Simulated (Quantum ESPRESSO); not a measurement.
## GaN: band edges, effective masses and transport

Aim: where do the bands of GaN have their extrema, how heavy are electrons and holes, and what Seebeck coefficient follows?

Calculated with Quantum ESPRESSO 7.5; DFT LDA, scalar-relativistic, plane waves, PseudoDojo stringent norm-conserving pseudopotentials.

**1. Set-up**

The structure is cubic, space group Fm-3m (No. 225). Conventional cell: a = 4.270 Å, b = 4.270 Å, c = 4.270 Å, α = 90.00°, β = 90.00°, γ = 90.00°. Nearest to Ga lie 6 N at 2.14 Å. N has 6 Ga at 2.14 Å nearest. Farther neighbours and most contacts between anions are not listed.

**2. A first look on a coarse mesh**

A coarse mesh with broad smearing shows cheaply whether there is a gap and how far the cell is from rest. The later settings follow from it.

Contents of probe.in:

```
 &control
    calculation='scf',
    prefix='x',
    outdir='./tmp',
    pseudo_dir='./pseudo',
    tprnfor=.true.,
    tstress=.true.,
    verbosity='high',
 /
 &system
    ibrav=0,
    nat=2,
    ntyp=2,
    ecutwfc=114.0,
    occupations='smearing',
    smearing='gaussian',
    degauss=0.01,
 /
 &electrons
    conv_thr=1.0d-07,
    mixing_beta=0.7,
    electron_maxstep=100,
 /
ATOMIC_SPECIES
 Ga     69.7230  Ga.upf
 N      14.0070  N.upf
CELL_PARAMETERS angstrom
     0.000000000    2.135235000    2.135235000
     2.135235000    0.000000000    2.135235000
     2.135235000    2.135235000    0.000000000
ATOMIC_POSITIONS crystal
 Ga     0.000000000   0.000000000   0.000000000
 N      0.500000000   0.500000000   0.500000000
K_POINTS automatic
 8 8 8 0 0 0
```

Launch:

```bash
$ OMP_NUM_THREADS=1 mpirun -n 4 pw.x -nk 4 -in probe.in > probe.out
```

Output:

```text
Program PWSCF v.7.5

     This program is part of the open-source Quantum ESPRESSO suite
     for quantum simulation of materials; please cite
         "P. Giannozzi et al., J. Phys.:Condens. Matter 21 395502 (2009);
         "P. Giannozzi et al., J. Phys.:Condens. Matter 29 465901 (2017);
         "P. Giannozzi et al., J. Chem. Phys. 152 154105 (2020);
     in publications or presentations arising from this work. More details at

     Message from routine setup:
     using ibrav=0 with symmetry is DISCOURAGED, use correct ibrav instead

     G-vector sticks info
     --------------------
     sticks:   dense  smooth     PW     G-vecs:    dense   smooth      PW
     Sum        1027    1027    313                21595    21595    3527

     Using Slab Decomposition

     bravais-lattice index     =            0
     lattice parameter (alat)  =       5.7064  a.u.
     unit-cell volume          =     131.3904 (a.u.)^3
     number of atoms/cell      =            2
     number of atomic types    =            2
     number of electrons       =        26.00
     number of Kohn-Sham states=           17
     kinetic-energy cutoff     =     114.0000  Ry
     charge density cutoff     =     456.0000  Ry
     scf convergence threshold =      1.0E-07
     mixing beta               =       0.7000
     number of iterations used =            8  plain     mixing
     Exchange-correlation= SLA  PW   NOGX NOGC
                           (   1   4   0   0   0   0   0)

     celldm(1)=   5.706365  celldm(2)=   0.000000  celldm(3)=   0.000000
     celldm(4)=   0.000000  celldm(5)=   0.000000  celldm(6)=   0.000000

     crystal axes: (cart. coord. in units of alat)
               a(1) = (   0.000000   0.707107   0.707107 )
               a(2) = (   0.707107   0.000000   0.707107 )
               a(3) = (   0.707107   0.707107   0.000000 )

     reciprocal axes: (cart. coord. in units 2 pi/alat)
               b(1) = ( -0.707107  0.707107  0.707107 )
               b(2) = (  0.707107 -0.707107  0.707107 )
               b(3) = (  0.707107  0.707107 -0.707107 )

     PseudoPot. # 1 for Ga read from file:
     ./pseudo/Ga.upf
     Pseudo is Norm-conserving + core correction, Zval = 21.0
     Using radial grid of 1858 points,  6 beta functions with:
                l(1) =   0
                l(2) =   0
                l(3) =   1
                l(4) =   1
                l(5) =   2
                l(6) =   2

     PseudoPot. # 2 for N  read from file:
     ./pseudo/N.upf
     Pseudo is Norm-conserving + core correction, Zval =  5.0
     Using radial grid of 1058 points,  4 beta functions with:
                l(1) =   0
                l(2) =   0
                l(3) =   1
                l(4) =   1

     atomic species   valence    mass     pseudopotential
     Ga               21.00    69.72300     Ga( 1.00)
     N                 5.00    14.00700     N ( 1.00)

     48 Sym. Ops., with inversion, found

                                    s                        frac. trans.

      isym =  1     identity

 cryst.   s( 1) = (     1          0          0      )
                  (     0          1          0      )
                  (     0          0          1      )

 cart.    s( 1) = (  1.0000000 -0.0000000  0.0000000 )
                  ( -0.0000000  1.0000000  0.0000000 )
                  ( -0.0000000  0.0000000  1.0000000 )

      isym =  2     180 deg rotation - cart. axis [0,0,1]

 cryst.   s( 2) = (     0          1         -1      )
                  (     1          0         -1      )
                  (     0          0         -1      )

 cart.    s( 2) = ( -1.0000000  0.0000000  0.0000000 )
                  (  0.0000000 -1.0000000  0.0000000 )
                  (  0.0000000 -0.0000000  1.0000000 )

      isym =  3     180 deg rotation - cart. axis [0,1,0]

 cryst.   s( 3) = (     0         -1          1      )
                  (     0         -1          0      )
                  (     1         -1          0      )

 cart.    s( 3) = ( -1.0000000 -0.0000000 -0.0000000 )
                  (  0.0000000  1.0000000 -0.0000000 )
                  (  0.0000000  0.0000000 -1.0000000 )

      isym =  4     180 deg rotation - cart. axis [1,0,0]

 cryst.   s( 4) = (    -1          0          0      )
                  (    -1          0          1      )
                  (    -1          1          0      )

 cart.    s( 4) = (  1.0000000  0.0000000 -0.0000000 )
                  ( -0.0000000 -1.0000000 -0.0000000 )
                  ( -0.0000000 -0.0000000 -1.0000000 )

      isym =  5     180 deg rotation - cart. axis [1,1,0]

 cryst.   s( 5) = (    -1          0          1      )
[...]
cart.    s( 5) = ( -0.0000000  1.0000000 -0.0000000 )
[...]
isym =  6     180 deg rotation - cart. axis [1,-1,0]

 cryst.   s( 6) = (     0         -1          0      )
[...]
cart.    s( 6) = (  0.0000000 -1.0000000 -0.0000000 )
[...]
isym =  7      90 deg rotation - cart. axis [0,0,-1]

 cryst.   s( 7) = (     0          1          0      )
[...]
cart.    s( 7) = (  0.0000000  1.0000000  0.0000000 )
[...]
isym =  8      90 deg rotation - cart. axis [0,0,1]

 cryst.   s( 8) = (     1          0         -1      )
[...]
cart.    s( 8) = ( -0.0000000 -1.0000000  0.0000000 )
[...]
isym =  9     180 deg rotation - cart. axis [1,0,1]

 cryst.   s( 9) = (    -1          1          0      )
[...]
cart.    s( 9) = (  0.0000000  0.0000000  1.0000000 )
[...]
isym = 10     180 deg rotation - cart. axis [-1,0,1]

 cryst.   s(10) = (     0          0         -1      )
[...]
cart.    s(10) = ( -0.0000000  0.0000000 -1.0000000 )
[...]
isym = 11      90 deg rotation - cart. axis [0,1,0]

 cryst.   s(11) = (     0          0          1      )
[...]
cart.    s(11) = ( -0.0000000 -0.0000000  1.0000000 )
[...]
isym = 12      90 deg rotation - cart. axis [0,-1,0]

 cryst.   s(12) = (     1         -1          0      )
[...]
cart.    s(12) = (  0.0000000 -0.0000000 -1.0000000 )
[...]
isym = 13     180 deg rotation - cart. axis [0,1,1]

 cryst.   s(13) = (     1          0          0      )
[...]
cart.    s(13) = ( -1.0000000  0.0000000 -0.0000000 )
[...]
isym = 14     180 deg rotation - cart. axis [0,1,-1]

[...]
occupation numbers
[...]
k =-0.0884-0.2652 0.2652 (  2699 PWs)   bands (ev):

[...]
occupation numbers
[...]
k = 0.0000-0.1768 0.1768 (  2705 PWs)   bands (ev):

[...]
occupation numbers
[...]
k = 0.3536 0.0000 0.0000 (  2682 PWs)   bands (ev):

[...]
occupation numbers
[...]
k = 0.4419 0.0884-0.0884 (  2708 PWs)   bands (ev):

[...]
occupation numbers
[...]
k =-0.1768-0.5303 0.5303 (  2692 PWs)   bands (ev):

[...]
occupation numbers
[...]
k =-0.0884-0.4419 0.4419 (  2699 PWs)   bands (ev):

[...]
occupation numbers
[...]
k = 0.0000-0.3536 0.3536 (  2700 PWs)   bands (ev):

[...]
k = 0.5303-0.0000 0.0000 (  2694 PWs)   bands (ev):

[...]
k =-0.0884-0.6187 0.6187 (  2703 PWs)   bands (ev):

[...]
k = 0.0000-0.5303 0.5303 (  2686 PWs)   bands (ev):

[...]
k =-0.7071 0.0000 0.0000 (  2698 PWs)   bands (ev):

[...]
k = 0.3536 0.1768 0.0000 (  2704 PWs)   bands (ev):

[...]
occupation numbers
[...]
k =-0.2652-0.4419 0.6187 (  2704 PWs)   bands (ev):

[...]
occupation numbers
[...]
k =-0.1768-0.3536 0.5303 (  2710 PWs)   bands (ev):

[...]
occupation numbers
[...]
k =-0.1768-0.5303 0.7071 (  2707 PWs)   bands (ev):

[...]
occupation numbers
[...]
k =-0.0884-0.4419 0.6187 (  2697 PWs)   bands (ev):

[...]
25.8215

     occupation numbers
[...]
0.0000

          k = 0.0000-0.3536 0.5303 (  2703 PWs)   bands (ev):

[...]
25.5386

     occupation numbers
[...]
0.0000

          k =-0.7071 0.1768-0.0000 (  2696 PWs)   bands (ev):

  -127.3857 -78.6098 -78.6085 -78.6083  -0.8456   0.3332   0.5792   0.6277
     0.7097   3.5896   8.1940  10.6212  10.9302  16.9798  23.2242  25.7260
    26.5808

     occupation numbers
     1.0000   1.0000   1.0000   1.0000   1.0000   1.0000   1.0000   1.0000
     1.0000   1.0000   1.0000   1.0000   1.0000   0.0000   0.0000   0.0000
     0.0000

          k =-0.7071 0.3536 0.0000 (  2720 PWs)   bands (ev):

  -127.3857 -78.6092 -78.6092 -78.6083  -0.6797   0.4627   0.4627   0.4847
     0.7098   3.4909   9.4388   9.4388   9.9878  19.3655  24.1132  24.6790
    24.6790

     occupation numbers
     1.0000   1.0000   1.0000   1.0000   1.0000   1.0000   1.0000   1.0000
     1.0000   1.0000   1.0000   1.0000   1.0000   0.0000   0.0000   0.0000
     0.0000

     the Fermi energy is    14.7974 ev

!    total energy              =    -516.66813653 Ry
     estimated scf accuracy    <          3.3E-09 Ry
     smearing contrib. (-TS)   =      -0.00007567 Ry
     internal energy E=F+TS    =    -516.66806086 Ry

     The total energy is F=E-TS. E is the sum of the following terms:
     one-electron contribution =    -349.98797532 Ry
     hartree contribution      =     183.11034373 Ry
     xc contribution           =     -56.68210902 Ry
     ewald contribution        =    -293.10832024 Ry

     convergence has been achieved in   9 iterations

     Forces acting on atoms (cartesian axes, Ry/au):

     atom    1 type  1   force =     0.00000000    0.00000000   -0.00000000
     atom    2 type  2   force =    -0.00000000   -0.00000000    0.00000000
     The non-local contrib.  to forces
     atom    1 type  1   force =     0.00000000    0.00000000    0.00000000
     atom    2 type  2   force =    -0.00000000    0.00000000   -0.00000000
     The ionic contribution  to forces
     atom    1 type  1   force =     0.00000000    0.00000000    0.00000000
     atom    2 type  2   force =     0.00000000   -0.00000000    0.00000000
     The local contribution  to forces
     atom    1 type  1   force =     0.00000000   -0.00000000   -0.00000000
     atom    2 type  2   force =    -0.00000000   -0.00000000   -0.00000000
     The core correction contribution to forces
     atom    1 type  1   force =    -0.00000000   -0.00000000    0.00000000
     atom    2 type  2   force =    -0.00000000    0.00000000   -0.00000000
     The Hubbard contrib.    to forces
     atom    1 type  1   force =     0.00000000    0.00000000    0.00000000
     atom    2 type  2   force =     0.00000000    0.00000000    0.00000000
     The SCF correction term to forces
     atom    1 type  1   force =     0.00000000   -0.00000000   -0.00000000
     atom    2 type  2   force =    -0.00000000    0.00000000    0.00000000

     Total force =     0.000000     Total SCF correction =     0.000000

     Computing stress (Cartesian axis) and pressure

          total   stress  (Ry/bohr**3)                   (kbar)     P=     -134.80
  -0.00091632  -0.00000000  -0.00000000         -134.80       -0.00       -0.00
  -0.00000000  -0.00091632  -0.00000000           -0.00     -134.80       -0.00
  -0.00000000  -0.00000000  -0.00091632           -0.00       -0.00     -134.80

     kinetic stress (kbar) 190407.94     -0.00      0.00
                               -0.00 190407.94      0.00
                                0.00      0.00 190407.94

     local   stress (kbar) -27470.75     -0.00      0.00
                               -0.00 -27470.75      0.00
                                0.00      0.00 -27470.75

     nonloc. stress (kbar)-102790.59      0.00      0.00
                                0.00-102790.59     -0.00
                                0.00      0.00-102790.59

     hartree stress (kbar)  68336.96     -0.00      0.00
                               -0.00  68336.96     -0.00
                                0.00     -0.00  68336.96

     exc-cor stress (kbar)  -8430.39      0.00      0.00
                                0.00  -8430.39      0.00
                                0.00      0.00  -8430.39

     corecor stress (kbar) -10799.65     -0.00     -0.00
                               -0.00 -10799.65      0.00
                               -0.00      0.00 -10799.65

     ewald   stress (kbar)-109388.31      0.00      0.00
                                0.00-109388.31      0.00
                                0.00      0.00-109388.31

     hubbard stress (kbar)      0.00      0.00      0.00
                                0.00      0.00      0.00
                                0.00      0.00      0.00

     DFT-D   stress (kbar)      0.00      0.00      0.00
                                0.00      0.00      0.00
                                0.00      0.00      0.00

     XDM     stress (kbar)      0.00      0.00      0.00
                                0.00      0.00      0.00
                                0.00      0.00      0.00

     dft-nl  stress (kbar)      0.00      0.00      0.00
                                0.00      0.00      0.00
                                0.00      0.00      0.00

     TS-vdW  stress (kbar)      0.00      0.00      0.00
                                0.00      0.00      0.00
                                0.00      0.00      0.00

     MDB     stress (kbar)      0.00      0.00      0.00
                                0.00      0.00      0.00
                                0.00      0.00      0.00

     3D-RISM stress (kbar)      0.00      0.00      0.00
                                0.00      0.00      0.00
                                0.00      0.00      0.00

     Writing all to output data dir ./tmp/x.save/ :
     XML data file, charge density, pseudopotentials, collected wavefunctions

   JOB DONE.
```

The job ended after 5.9 s (4 MPI ranks of Arm Neoverse V1, shared host; peak memory 0.09 GiB).

This step gave:

```yaml
free_energy: -7029.6281 eV
energy_per_atom: -3514.8138 eV
volume_per_atom: 9.735 Å³
pressure: -13.48 GPa
gap_on_the_ground_state_mesh: 0.2430 eV
```

The cell starts stretched (-13.5 GPa), and the mesh shows a gap of 0.24 eV.

[end of part 1 of 6]

[Launcher and loader lines and one remark on files are left out of these logs.]

[Logs are printed without paths, hosts, clocks, repeated set-up lines and the standing remarks that a program may print on its own settings, such as how far it seeks lower states.]

[Hosts, paths, dates, database ids (printed as entryN), source tags and the programs' standing remarks are cut or masked in the printed files.]
